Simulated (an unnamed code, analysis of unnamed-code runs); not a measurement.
# AlN (P6_3mc): Ge_Al, q = −1

Wanted: the geometry of Ge_Al at charge −1 in AlN (P6_3mc), and the states that it brings. We take a cell of 72 host atoms with 1 Al taken out and 1 Ge put in.

Method: plane-wave PAW DFT, PBE; relaxation and single points of a defect supercell at fixed charge in a uniform background, in the unnamed code.

This is a report of a sequence of runs, with most program output left out.

## (1) Starting point

The cell holds 72 atoms: 35 Al, 36 N and 1 Ge. Its edges and angles: a = 9.389 Å, b = 9.389 Å, c = 10.035 Å, α = 90.0°, β = 90.0°, γ = 120.0°. It derives from AlN (space group P6_3mc). Nearest the centre at fractional (0.444, 0.556, 0.500): Ge34 at 0.00 Å, N11 at 1.90 Å, N43 at 1.90 Å, N35 at 1.90 Å, N40 at 1.91 Å, Al9 at 3.09 Å, Al13 at 3.09 Å, Al41 at 3.09 Å. The cell carries charge −1.

Screening for the image-charge correction: ε∞ = (4.49, 4.49, 4.72), ε0 = (8.15, 8.15, 9.65), computed on the host (DFPT, PBEsol, on the r2SCAN cell), and a cell off the functional's own equilibrium shifts the ionic part.

The cell's shortest repeat is 9.4 Å.

## (2) Relaxing the atoms, PBE

Each atom starts 0.05 Å or so off its site in a random direction: a symmetric start keeps its symmetry, and would miss off-centre moves and Jahn–Teller distortions. Forces are taken at the zone centre alone. The cell holds 1 electron more than the neutral one, with a uniform background that keeps it neutral on the whole.

The input, qm1.relax_smeared/input.yaml:

```yaml
crystal:
  lattice:
    - [3.12975696, 3.0e-08, 0.0]
    - [-1.5648785, 2.71044902, 0.0]
    - [0.0, 0.0, 5.0174033]
  atoms:
    - { symbol: Al, position: [0.66666667, 0.33333333, 0.49923537] }
    - { symbol: Al, position: [0.33333333, 0.66666667, 0.99923537] }
    - { symbol: "N", position: [0.66666667, 0.33333333, 0.88076463] }
    - { symbol: "N", position: [0.33333333, 0.66666667, 0.38076463] }
  supercell: [3, 3, 2]
  defects: [{ substitution: { at: 33, symbol: Ge } }]
total_charge: -1
basis:
  ecutwfc: 420
  xc_grid: 2
hamiltonian:
  xc: pbe
  pseudopotentials: { kind: paw, paw: { folder: soft_1 } }
kpoints:
  mp_grid: { grid: [1, 1, 1] }
scf:
  occupations: { method: fermi_dirac, width: 0.01 }
  max_iter: 80
output:
  forces: true
  charged_corrections: { epsilon: [4.49, 4.49, 4.72], static_epsilon: [8.15, 8.15, 9.65] }
relax:
  f_tol: 0.01
  max_steps: 80
  random_displacement: { amplitude: 0.05, seed: 6133 }
checkpoint:
  write: "../qm1.relax_smeared.run"
  compress: false
  write_wavefunctions: true
  write_every: 100000
```

The run is started by

```console
dft run input.yaml --threads 4 --pin off --max-ram 7536MiB --backend cpu --events-out ev --progress --plain --runs-dir out
```

Run time: 50 s. Hardware: 4 threads of Arm Neoverse V1, shared host; peak memory 0.89 GiB.

Step by step:

```tsv
step	energy less that of the first step (eV)	largest force component (eV/Å)
1	0.0000	1.8012
2	-1.3871	1.1601
3	-2.0268	0.2520
4	-2.0729	0.2642
5	-2.1084	0.4122
6	-2.1991	0.6364
7	-2.2433	0.6369
8	-2.3726	0.4794
9	-2.5483	0.5609
10	-2.5491	1.6680
11	-2.6520	0.5516
12	-2.6691	0.0597
13	-2.6695	0.0102
14	-2.6695	0.0007
```

The atoms that moved most (Å, from the sites as typed, ahead of the random displacement, the mean shift of all atoms taken out):

```tsv
atom	dx	dy	dz	length
N40	0.000	0.000	0.867	0.867
Al38	0.000	0.000	-0.238	0.238
N47	0.000	0.130	0.111	0.171
N15	-0.112	-0.065	0.111	0.171
N39	0.112	-0.065	0.111	0.171
N35	0.057	-0.033	-0.139	0.154
N11	-0.057	-0.033	-0.139	0.154
N43	0.000	0.065	-0.139	0.154
```

The largest force component ends at 0.0007 eV/Å, within the tolerance of 0.01 eV/Å. The energy fell by 2.67 eV, counted from the randomly displaced start.

Neighbours of Ge34 at the end:

```tsv
atom	distance (Å)
N11	2.033
N43	2.033
N35	2.033
N40	2.723
Al26	3.117
Al58	3.117
Al2	3.117
Al66	3.117
Al10	3.117
Al42	3.117
Al37	3.144
Al13	3.144
Al45	3.144
```

Among the bonds that opened: N40–Ge34 1.91 to 2.72 Å.

## (3) Levels and charges at this geometry

Defect states can disperse in a cell of this size, so the energy is taken again at a 2×2×2 shifted mesh, on the relaxed structure. This run also reports how far each state near the gap is spread.

The sampling is now a 2×2×2 shifted mesh.

The input, qm1.point/input.yaml:

```yaml
crystal:
  checkpoint: "../qm1.relax_smeared.run"
  host: checkpoint
total_charge: -1
basis:
  ecutwfc: 420
  xc_grid: 2
hamiltonian:
  xc: pbe
  pseudopotentials: { kind: paw, paw: { folder: soft_1 } }
kpoints:
  mp_grid: { grid: [2, 2, 2], shift: [0.5, 0.5, 0.5] }
scf:
  occupations: { method: fermi_dirac, width: 0.01 }
  max_iter: 80
output:
  forces: true
  eigenvalues: true
  charged_corrections:
    epsilon: [4.49, 4.49, 4.72]
    static_epsilon: [8.15, 8.15, 9.65]
    defect_position: [0.444444, 0.555556, 0.499618]
  eigenstates: { localisation: true }
  populations: true
  band_densities: [{ bands: [v1, v1] }, { bands: [c1, c1] }]
  write_density: true
  write_potential: true
  volumetric_format: npy
checkpoint:
  read: "../qm1.relax_smeared.run"
  write: "../qm1.point.run"
  compress: false
  write_wavefunctions: false
  write_every: 100000
```

Wall time 41 s (4 threads); peak memory 2.5 GiB; 2.7 min of CPU time.

Under PBE at a 2×2×2 shifted mesh the largest force component on this structure is 0.15 eV/Å, so it isn't at rest in these settings.

States next to the filling edge at the first k-point, on the run's own zero (eigenstates.tsv). The participation number counts the atoms that a state is spread over, of 72; bands count from 0.

```tsv
spin	band	energy (eV)	occupation	participation	largest share on	share
both	144	6.716	2.00	38.3	N39	0.07
both	145	6.850	2.00	17.3	N40	0.13
both	146	6.931	2.00	12.6	N36	0.23
both	147	6.977	2.00	11.1	N40	0.20
both	148	7.196	2.00	13.5	N40	0.20
both	149	9.512	2.00	6.5	Ge34	0.28
both	150	11.816	0.00	20.7	Ge34	0.17
both	151	11.987	0.00	19.0	Ge34	0.18
both	152	12.298	0.00	60.9	Ge34	0.04
both	153	12.425	0.00	62.9	Ge34	0.04
both	154	12.508	0.00	62.6	Ge34	0.03
```

Under PBE at the first k-point of a 2×2×2 shifted mesh, the highest filled state is spread over 7 of 72 atoms, and the lowest empty one, 2.30 eV above it, is spread over 21 of 72 atoms.

Löwdin populations of the atoms near the centre, and their excess over far atoms of the same element, which can also hold differences between inequivalent host sites (the log counts sites from 0):

```tsv
atom	distance from the centre (Å)	electrons	excess
Ge34	0.06	13.435	-
N43	2.01	5.938	-0.086
N35	2.01	5.937	-0.086
N11	2.01	5.938	-0.086
N40	2.79	6.057	0.034
Al66	3.11	1.939	0.006
Al58	3.12	1.939	0.006
Al42	3.12	1.939	0.006
```

Smooth density of the highest filled band in the ac plane at fractional y = 0.556, through the centre, with atoms of Al and N and Ge within 0.45 Å of it.

Ten even steps from '0' (-0.25 Å⁻³) to '9' (0.53 Å⁻³), each cell a mean:
```
33333333333333333333333333
33333333333333333333333333
33333333333443333333333333
33333333334664333333333333
33333333334863333333333333
33333333334974333333333333
33333333334764333333333333
33333333333333333333333333
33333333333333333333333333
33333333345554333333333333
33333333345445433333333333
33333333333014333333333333
33333333333333333333333333
33333333333333333333333333
33333333333333333333333333
33333333333333333333333333
33333333333333333333333333
33333333333333333333333333
33333333333333333333333333
33333333333333333333333333
33333333333333333333333333
33333333333333333333333333
33333333333333333333333333
33333333333333333333333333
```
Columns run along a (9.4 Å), rows up along c (10.0 Å). Atoms in or near the plane, at fractional coordinates: Al at (0.11, 0.50), N at (0.11, 0.19), Al at (0.11, 0.00), N at (0.11, 0.69), Ge at (0.44, 0.51), N at (0.44, 0.18), Al at (0.44, 0.98), N at (0.44, 0.78), Al at (0.78, 0.50), N at (0.78, 0.19), Al at (0.78, 0.00), N at (0.78, 0.69).

Smooth density of the lowest empty band in the ac plane at fractional y = 0.556, through the centre, with atoms of Al and N and Ge within 0.45 Å of it.

Ten steps, logarithmic in the rise over the least value, from '0' (0.01 × 1e-2 Å⁻³) to '9' (3.37 × 1e-2 Å⁻³), each cell a mean:
```
22111000110001110001001111
12322100111001110012211010
33332111223212221112232212
54332222345445433222234455
64211233458787543321135666
64343223247786323223445677
44787234422332344247764566
25897256664235676348974344
04774367876457887636862132
12323678887678998752332122
22125678998789998874122112
22114567898998987763112111
11122334677777765433221001
02344433456534432345542000
12455542234433333555543100
12345543223333334555432222
10123444321112344443211222
13442233211321234323442111
15775122115764122236874110
15775111125764111136764111
23553011113442011014542233
43321011111111111101233444
54211111111111111111134444
43111100111011110111013333
```
Columns run along a (9.4 Å), rows up along c (10.0 Å). Atoms in or near the plane, at fractional coordinates: Al at (0.11, 0.50), N at (0.11, 0.19), Al at (0.11, 0.00), N at (0.11, 0.69), Ge at (0.44, 0.51), N at (0.44, 0.18), Al at (0.44, 0.98), N at (0.44, 0.78), Al at (0.78, 0.50), N at (0.78, 0.19), Al at (0.78, 0.00), N at (0.78, 0.69).

Valence density in the ac plane at fractional y = 0.556, through the centre, with atoms of Al and N and Ge within 0.45 Å of it. It is the smooth field of the valence electrons, not physical close to the nuclei.

Ten steps, logarithmic in the rise over the least value, from '_' (0 e/Å³) to '@' (32 e/Å³), each cell a mean:
```
..________..........________..........______........
..________..........________..........______........
____________________........__________________......
__________________..::----::..______________________
______..________..::==++++--..__________..__________
..::::--::..____..::==++++--::____....::--::..______
..--==++==::..____..------::..____..--==++==::..____
..--++++==::..______........______..--==++==--..____
..::====--..__________..____________::--==--::______
__..::::..________....::::..________....::....______
__________________..==##**--..______________________
..______________..::**@@@@++....______________......
..________........::++%%##--..........______........
..________............::::............______........
____________......____________......____________....
____________________________________________________
____....________________________________....________
..::----::..______....::::....______..::--::....____
::--==++==::..__..::--====--..____..::==++==--..____
::==++++==::..__..::==++++--::____..--==++==--..____
..::====--..______..--====--..______::--==--::..____
__..::::..__________..::::..________....::::..______
______________________....__________________________
__________......______________......__________......
```
Columns run along a (9.4 Å), rows up along c (10.0 Å). Atoms in or near the plane, at fractional coordinates: Al at (0.11, 0.50), N at (0.11, 0.19), Al at (0.11, 0.00), N at (0.11, 0.69), Ge at (0.44, 0.51), N at (0.44, 0.18), Al at (0.44, 0.98), N at (0.44, 0.78), Al at (0.78, 0.50), N at (0.78, 0.19), Al at (0.78, 0.00), N at (0.78, 0.69).

## (4) A twin run

The first relaxation is repeated from another random start, with a change in its input.

The input, qm1.try0/input.yaml:

```yaml
crystal:
  lattice:
    - [3.12975696, 3.0e-08, 0.0]
    - [-1.5648785, 2.71044902, 0.0]
    - [0.0, 0.0, 5.0174033]
  atoms:
    - { symbol: Al, position: [0.66666667, 0.33333333, 0.49923537] }
    - { symbol: Al, position: [0.33333333, 0.66666667, 0.99923537] }
    - { symbol: "N", position: [0.66666667, 0.33333333, 0.88076463] }
    - { symbol: "N", position: [0.33333333, 0.66666667, 0.38076463] }
  supercell: [3, 3, 2]
  defects: [{ substitution: { at: 33, symbol: Ge } }]
total_charge: -1
basis:
  ecutwfc: 420
  xc_grid: 2
hamiltonian:
  xc: pbe
  pseudopotentials: { kind: paw, paw: { folder: soft_1 } }
kpoints:
  mp_grid: { grid: [1, 1, 1] }
scf:
  occupations: { method: cold, width: 0.2 }
  max_iter: 80
output:
  forces: true
  charged_corrections:
    epsilon: [4.49, 4.49, 4.72]
    static_epsilon: [8.15, 8.15, 9.65]
    defect_position: [0.444444, 0.555556, 0.499618]
relax:
  f_tol: 0.01
  max_steps: 40
  random_displacement: { amplitude: 0.05, seed: 6233 }
```

Run time: 56 s. Hardware: 4 threads; peak memory 0.87 GiB.

What was changed: wide smearing. The energy stays within 0.1 meV, so this change doesn't matter here.

From the caveats of place-levels on the PBE run of this state at a 2×2×2 shifted mesh, each cut to its opening words:

- charge −1: it parts from the run at its places by a charge that spreads by about 1.9 Å along one vector (1.7 Å or more is wide), by its potential at epsilon [4.49, 4.49, [...]
- charge −1: its displacements don't fall off away from the defect: farther atoms stand 0.033 Å off the host's places

## (5) Results

| Property | Result |
| --- | --- |
| charge | −1 |
| total moment | none, the run has no spin polarisation |
| energy gained in the first finished relaxation of this state as set up | 2.67 eV, from the randomly displaced start |
| largest displacement from the ideal sites | 0.87 Å |
| neighbours of Ge34 | N 2.03, N 2.03, N 2.03, N 2.72, Al 3.12, Al 3.12, Al 3.12, Al 3.12, Al 3.12, Al 3.12, Al 3.14, Al 3.14, Al 3.14 Å |
| move of Ge34 off its site | 0.06 Å |
| highest filled state at the first k-point | spread over 7 of 72 atoms |
| lowest empty state at the first k-point | 2.30 eV above it, spread over 21 of 72 atoms |

What this shows: At charge −1 the cell relaxes by 2.67 eV from its start (a figure that depends in part on that start) in its first finished relaxation; after the last one (PBE) atoms stand up to 0.87 Å from the ideal sites; at the first k-point the highest filled state is spread over 7 of 72 atoms and the lowest empty one lies 2.30 eV above it. place-levels (PBE) holds charge −1 at 0 μB. The energy fell by 2.670 eV from the randomly displaced start; against the sites as typed, N40 ends farthest off, by 0.87 Å, once the mean shift is taken out. Against a neutral run at the same places, place-levels reads the difference in charge as wide (1.90 Å where it is widest against the cell, wide from 1.74 Å); the carrier so read can be that of either run. Keep in mind: PBE makes the gap too small and tends to spread out bound carriers; force components of up to 0.15 eV/Å remain in a run at the final settings.

[Logs are printed without paths, hosts, clocks, repeated set-up lines and the standing remarks that a program may print on its own settings, such as how far it seeks lower states.]

[Hosts, paths, dates, database ids (printed as entryN), source tags and the programs' standing remarks are cut or masked in the printed files.]

[A defect's name tells the site on which it was built; relaxed atoms can leave that site.]

[For some hosts the program warned that the k-mesh of the response run may be too coarse for force constants and the static dielectric constant; such warnings are not shown here.]
